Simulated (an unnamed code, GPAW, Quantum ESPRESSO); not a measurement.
# Angle-resolved view of monolayer CdCl2, part 3 of 7

Aim: the bands that angle-resolved photoemission would see on monolayer CdCl2, and the vacuum level. Spin–orbit coupling is left out of the bands unless a step names it.

unnamed code, Quantum ESPRESSO 7.5 and GPAW 26.7.0; DFT, LDA, plane-wave PAW, default files, scalar-relativistic (the session's first sound run).

So far, gap on the k-mesh (eV): step 2 (the crystal that the slab is cut from) 2.71.

**4. Layer-resolved bands, DOS and potential (continued)**

Peaks of A(k,E) at the labelled points: for each region the eleven nearest the zero at most, each over 6 % of that point's highest, and the highest may be left out; weight and spread sum the levels within three half widths or 0.3 eV, so near peaks share levels. Peaks of the spectral function, the first 40 of 44 rows:

```
point  weight on  E (eV)  A (1/eV)  weight near the peak  rms spread of levels (eV)
    M      total   -3.47     1.705                     1                          0
    M      total   -2.23     1.924                     1                          0
    M      total   -1.31     5.136                     4                      0.104
    M      total    6.37     3.549                     3                      0.176
    M        top   -3.47     0.421                 0.244                          0
    M        top   -2.23     0.677                 0.365                          0
    M        top   -1.23     1.653                 1.272                      0.104
    M        top    6.37     0.825                 0.698                      0.176
    M     middle   -3.47     0.498                 0.297                          0
    M     middle   -2.23     0.194                 0.082                          0
    M     middle   -1.37     0.845                  0.58                      0.079
    M     middle    6.05     0.764                 0.907                      0.182
    M     middle    6.37      1.02                 0.907                      0.182
    Γ      total   -2.89      1.66                     1                          0
    Γ      total   -0.97     3.752                     3                       0.16
    Γ      total   -0.01     3.459                     2                          0
    Γ      total    3.57     1.629                     1                          0
    Γ      total    5.87     1.649                     1                          0
    Γ        top   -2.87     0.425                 0.253                          0
    Γ        top   -0.97     1.291                 0.989                      0.154
    Γ        top   -0.01     1.304                 0.766                          0
    Γ        top    3.57     0.375                 0.228                          0
    Γ        top    5.87     0.522                 0.317                          0
    Γ     middle   -2.89     0.402                 0.245                          0
    Γ     middle   -0.97     0.403                 0.359                      0.169
    Γ     middle   -0.69      0.37                 0.359                      0.169
    Γ     middle   -0.01     0.314                 0.173                          0
    Γ     middle    3.57     0.371                 0.231                          0
    Γ     middle    5.87     0.185                 0.113                          0
    X      total   -3.75     1.659                     1                          0
    X      total   -2.29     1.726                     1                          0
    X      total   -0.87     3.038                     3                      0.208
    X      total   -0.57     2.615                     4                      0.358
    X      total   -0.11      2.07                     2                      0.221
    X      total    4.93     1.619                     1                          0
    X        top   -3.75     0.175                 0.096                          0
    X        top   -2.29     0.614                 0.357                          0
    X        top   -0.85     1.306                 1.523                      0.219
    X        top   -0.55     1.407                 1.523                      0.219
    X        top    4.93     0.392                 0.243                          0
```

The DOS has structure finer than the step of the table below, so its rows give means over 1 eV, whole bins alone (the curve runs from -15.4 to 9.63 eV). Peaks (eV: height): total -13.3: 12.9, -6.3: 15.7, -0.9: 8.59, 9.2: 5.08; Cl 3p -3.5: 2.42, -2.2: 3.33, -0.9: 7.98, -0.3: 4.02; Cd 4d -6.3: 14.9; Cd 5s -3.5: 0.880, 4.7: 0.792, 5.1: 1.19, 5.5: 0.906; Cl 3s -13.3: 12.1.

* holds the states left over by the projection beside any projected weight of its own. Table of DOS by E, zero at the valence-band maximum; means over each step; values in states/eV/cell:

```
E (eV)    total    Cl 3p    Cd 4d    Cd 5s    Cl 3s   Cd 5p*
   -14    0.377  0.00212  0.00416   0.0452    0.325   8.2e-5
   -13     3.62   0.0198    0.114    0.118     3.36  0.00176
   -12        0        0        0        0        0        0
   -11        0        0        0        0        0        0
   -10        0        0        0        0        0        0
    -9        0        0        0        0        0        0
    -8        0        0        0        0        0        0
    -7     3.75    0.301     3.41   0.0125   0.0150  0.00839
    -6     6.25    0.219     5.91   0.0136    0.100  0.00878
    -5        0        0        0        0        0        0
    -4    0.558    0.386   0.0153    0.134   0.0148  0.00757
    -3     1.44    0.979   0.0480    0.333   0.0686   0.0163
    -2     2.27     2.09   0.0802  0.00846  0.00782   0.0852
    -1     5.92     5.49    0.319  0.00793  0.00523   0.0972
     0     1.81     1.72   0.0781  0.00260  0.00117  0.00722
     1        0        0        0        0        0        0
     2        0        0        0        0        0        0
     3  0.00760  0.00192        0  0.00474   7.5e-4   1.9e-4
     4    0.387    0.105   4.5e-5    0.240   0.0312   0.0114
     5     1.08    0.302   4.2e-4    0.670   0.0488   0.0549
     6    0.816    0.153  0.00138    0.322  0.00868    0.331
     7     2.42   0.0746  0.00361  0.00804  0.00137     2.34
     8     2.09   0.0302  0.00120  0.00542   5.2e-4     2.06
     9     3.65   0.0189  0.00104  0.00711   7.7e-4     3.63
```

This run's widths, added to any smearing of the DOS itself: Gaussian 0.1 eV, Lorentzian 0.1 eV. The intensity by binding energy, zero at the valence-band maximum; values in % of the maximum within 13 eV:

```
binding energy (eV)  21.2 eV  40.8 eV  1486.7 eV  2984.3 eV  5950 eV
                 -1    0.702   0.0532      0.101     0.0914   0.0945
                  0     27.5     1.15       2.95       2.49     2.35
                  1     92.0     4.47       10.5       9.02     8.69
                  2     36.8     1.36       3.86       3.35     3.43
                  3     16.2    0.905       2.81       3.57     6.66
                  4     1.87    0.289      0.478      0.541    0.828
                  5    0.439    0.668      0.695      0.700    0.730
                  6     8.25     34.1       34.2       34.3     34.5
                  7     2.84     8.22       8.23       8.19     8.11
                  8    0.210    0.512      0.524      0.530    0.549
                  9   0.0969    0.189      0.205      0.216    0.246
                 10   0.0607    0.103      0.127      0.147    0.197
                 11   0.0431   0.0750      0.121      0.162    0.265
                 12        -   0.0931      0.237      0.368    0.698
                 13        -     2.71       9.61       15.9     31.7
                 14        -    0.224      0.784       1.30     2.61
                 15        -   0.0471      0.130      0.205    0.396
```

Maxima picked by a test of local sharpness, so broad peaks and shoulders can be missing; peaks within 0.45 eV of a curve's cut are left out. Valence peaks, by row:

```
photon energy (eV)  binding energy (eV)  height (% of the maximum within 13 eV)  main shell  its share (%)
              21.2                6.591                                   27.25       Cd 4d          57.34
              21.2                6.341                                   25.73       Cd 4d          71.55
              21.2                3.441                                   26.55       Cl 3p          99.15
              21.2                3.141                                   19.18       Cl 3p          99.29
              21.2                2.091                                   38.82       Cl 3p          99.39
              21.2               0.8413                                     100       Cl 3p          99.25
              21.2               0.2413                                   48.66       Cl 3p          99.48
              40.8                13.29                                   12.63       Cl 3s          81.03
              40.8                6.291                                     100       Cd 4d          99.66
              40.8               0.8413                                   4.974       Cd 4d          70.28
              1487                13.29                                   45.91       Cl 3s          93.95
              1487                6.291                                     100       Cd 4d          98.42
              1487                3.441                                   4.481       Cl 3p          47.14
              1487                2.091                                   4.003       Cl 3p          77.35
              1487               0.8413                                    11.5       Cl 3p          69.28
              1487               0.2413                                   5.157       Cl 3p          75.33
              2984                13.29                                   76.44       Cl 3s           95.7
              2984                6.291                                     100       Cd 4d          97.76
              2984                3.441                                   5.634       Cd 5s          40.76
              2984               0.8413                                   9.853       Cl 3p          63.67
              2984               0.2413                                   4.358       Cl 3p           70.2
              5950                13.29                                   153.2       Cl 3s           96.7
              5950                6.291                                     100       Cd 4d          95.84
              5950                3.441                                   10.66       Cd 5s          63.29
              5950                3.141                                   8.001       Cd 5s          55.12
              5950               0.8413                                   9.401       Cl 3p           60.8
              5950               0.2413                                   4.159       Cl 3p          67.02
```

From the valence-band maximum. The planar mean, electrostatic potential by z:

```
z (Å)  planar mean, electrostatic potential (eV)
  0.0                                       7.95
  0.5                                       7.95
  1.0                                       7.95
  1.5                                       7.95
  2.0                                       7.95
  2.5                                       7.95
  3.0                                       7.95
  3.5                                       7.95
  4.0                                       7.95
  4.5                                       7.95
  5.0                                       7.94
  5.5                                       7.90
  6.0                                       7.67
  6.5                                       6.36
  7.0                                       1.22
  7.5                                      -1.49
  8.0                                      0.328
  8.5                                     -0.676
  9.0                                      -1.94
  9.5                                    -0.0972
 10.0                                     -0.157
 10.5                                      -1.35
 11.0                                       2.70
 11.5                                       6.93
 12.0                                       7.77
 12.5                                       7.92
 13.0                                       7.95
 13.5                                       7.95
 14.0                                       7.95
 14.5                                       7.95
 15.0                                       7.95
 15.5                                       7.95
 16.0                                       7.95
 16.5                                       7.95
 17.0                                       7.95
 17.5                                       7.95
```

The intensity has structure finer than the step of the table below, so its rows give means over 1 eV, whole bins alone (the curve runs from -15.4 to 1.43 eV). Peaks (eV: height): Cl K-beta -0.9: 99.9; Cl K-beta, E along x -0.9: 95.0; Cl K-beta, E along y -0.9: 95.0; Cl K-beta, E along z -0.9: 110; Cl L2,3 -13.3: 98.9.

Shapes are the site's partial DOS without matrix elements, which overweights lines from ligand s bands. The intensity by emission energy less the core level's binding energy, zero at the valence-band maximum; means over each step; values in % of the unpolarised maximum:

```
emission energy less the core level's binding energy (eV)  Cl K-beta  Cl K-beta, E along x  Cl K-beta, E along y  Cl K-beta, E along z  Cl L2,3
                                                      -14      0.311                 0.201                 0.201                 0.531     9.82
                                                      -13      0.477                 0.257                 0.257                 0.916     42.6
                                                      -12      0.299                 0.271                 0.271                 0.355    0.584
                                                      -11      0.345                 0.340                 0.340                 0.356    0.154
                                                      -10      0.451                 0.453                 0.453                 0.447   0.0734
                                                       -9      0.656                 0.670                 0.670                 0.629   0.0452
                                                       -8       1.25                  1.33                  1.33                  1.10   0.0371
                                                       -7       5.74                  6.43                  6.43                  4.35    0.334
                                                       -6       5.89                  5.56                  5.56                  6.55     1.34
                                                       -5       3.44                  3.38                  3.38                  3.56   0.0379
                                                       -4       12.4                  12.7                  12.7                  11.7    0.263
                                                       -3       24.9                  21.9                  21.9                  30.7    0.943
                                                       -2       46.9                  46.6                  46.6                  47.5    0.135
                                                       -1       87.7                  84.6                  84.6                  93.9   0.0847
                                                        0       44.7                  51.3                  51.3                  31.4   0.0254
```

Shapes are the site's partial DOS without matrix elements, which overweights lines from ligand s bands. Emission peaks, by row:

```
                line  energy (eV)  height (%)
           Cl K-beta       -6.541       9.687
           Cl K-beta       -3.291       26.31
           Cl K-beta      -0.8913         100
Cl K-beta, E along x       -6.591       10.51
Cl K-beta, E along x       -3.391       24.91
Cl K-beta, E along x      -0.8413        95.1
Cl K-beta, E along y       -6.591       10.51
Cl K-beta, E along y       -3.391       24.91
Cl K-beta, E along y      -0.8413        95.1
Cl K-beta, E along z       -6.341       9.078
Cl K-beta, E along z       -3.041       33.88
Cl K-beta, E along z      -0.8913       110.1
             Cl L2,3       -13.29         100
```

The spectra weight each projected shell by its atomic cross section (Dirac–Hartree–Slater) and angular factor, for linear light with the analyser at 0° from the polarisation. Broadening, on top of any smearing of the DOS itself: a Gaussian of 0.1 eV and a Lorentzian of 0.1 eV plus 0 times the binding energy (full widths), Fermi edge at 300 K. Each atom is damped by exp[−depth/(λ cos θ)], θ = 60° from the normal, λ from the universal curve. Curves are cut 10 eV under the photon energy, above any shell that the free atom's threshold puts out of reach, or at the lower edge of the window: 11.2 eV at 21.2 eV, 15.4 eV at 40.8 eV, 15.4 eV at 1486.7 eV, 15.4 eV at 2984.3 eV and 15.4 eV at 5950 eV. A star in tables and legends marks shells that hold the states left over by the projection (0.9 % of the filled ones), a stand-in for orbitals that the files don't project on. Dipole terms alone, which is rough above 3 keV; no background, satellites or final-state effects.

How the area divides among the shells (%):

```
shell  21.2 eV  40.8 eV  1486.7 eV  2984.3 eV  5950 eV
Cl 3s      0.0      5.4       17.6       27.0     42.2
Cl 3p     91.1      2.6       11.2        7.9      5.6
Cd 5s      0.0      0.1        0.9        1.9      4.2
Cd 4d      8.8     91.8       70.2       63.0     47.7
```

Cross sections used, in Mb an electron:

```
shell  21.2 eV  40.8 eV  1486.7 eV  2984.3 eV  5950 eV
Cl 3s        -     0.19     0.0012     2.5e-4   4.5e-5
Cl 3p      2.7     0.12     3.8e-4     4.2e-5   4.0e-6
Cd 5s   0.0084    0.029     3.6e-4     1.0e-4   2.6e-5
Cd 4d     0.96      3.6     0.0026     3.3e-4   3.2e-5
```

Regions along c: top from 10.1 to 14.5 Å, middle from 8.3 to 9.5 Å.

States with weight above 0.08 nearest the zero at M of the zone, within the window kept, -6.2 to 6.5 eV (levels that the program groups as degenerate share a row):

```
E (eV)  weight, total  weight, top  weight, middle
 -6.14           2.00         0.09            1.50
 -3.47           1.00         0.24            0.30
 -2.24           1.00         0.36            0.08
 -1.39           2.00         0.51            0.44
 -1.21           1.00         0.36            0.11
 -1.15           1.00         0.40            0.02
  6.00           1.00         0.23            0.34
  6.37           2.00         0.47            0.56
```

States with weight above 0.08 nearest the zero at Γ of the zone, within the window kept, -6.2 to 6.5 eV (levels that the program groups as degenerate share a row):

```
E (eV)  weight, total  weight, top  weight, middle
 -6.16           1.00         0.00            0.95
 -2.88           1.00         0.25            0.24
 -0.99           2.00         0.70            0.20
 -0.65           1.00         0.28            0.16
  0.00           2.00         0.77            0.17
  3.58           1.00         0.23            0.23
  5.87           1.00         0.32            0.11
```

States with weight above 0.08 nearest the zero at X of the zone, within the window kept, -6.2 to 6.5 eV (levels that the program groups as degenerate share a row):

```
E (eV)  weight, total  weight, top  weight, middle
 -6.11           1.00         0.02            0.81
 -3.76           1.00         0.10            0.21
 -2.30           1.00         0.36            0.17
 -1.03           1.00         0.45            0.15
 -0.83           1.00         0.38            0.13
 -0.53           1.00         0.70            0.13
 -0.08           1.00         0.00            0.04
  4.93           1.00         0.24            0.29
```

The largest force component on a free atom is 0.068 eV/Å. The relaxation held a dispersion term that this run leaves out, so the two needn't agree; the term doesn't enter the levels.

Measured cost: 8.5 s on 4 threads of Arm Neoverse V1, shared host (unnamed code, SCF, states at listed k-points, fields at the nuclei and DOS, LDA, CdCl2, 3 atoms, k-mesh 8×8×1, cutoff 420 eV).

[end of part 3 of 7]

[Logs are printed without paths, hosts, clocks, repeated set-up lines and the standing remarks that a program may print on its own settings, such as how far it seeks lower states.]

[Hosts, paths, dates, database ids (printed as entryN), source tags and the programs' standing remarks are cut or masked in the printed files.]

[Maps of the electrostatic potential energy from the unnamed code leave out the sawtooth potential of an applied field or a dipole correction, so their vacuum need not be flat; work functions include it.]
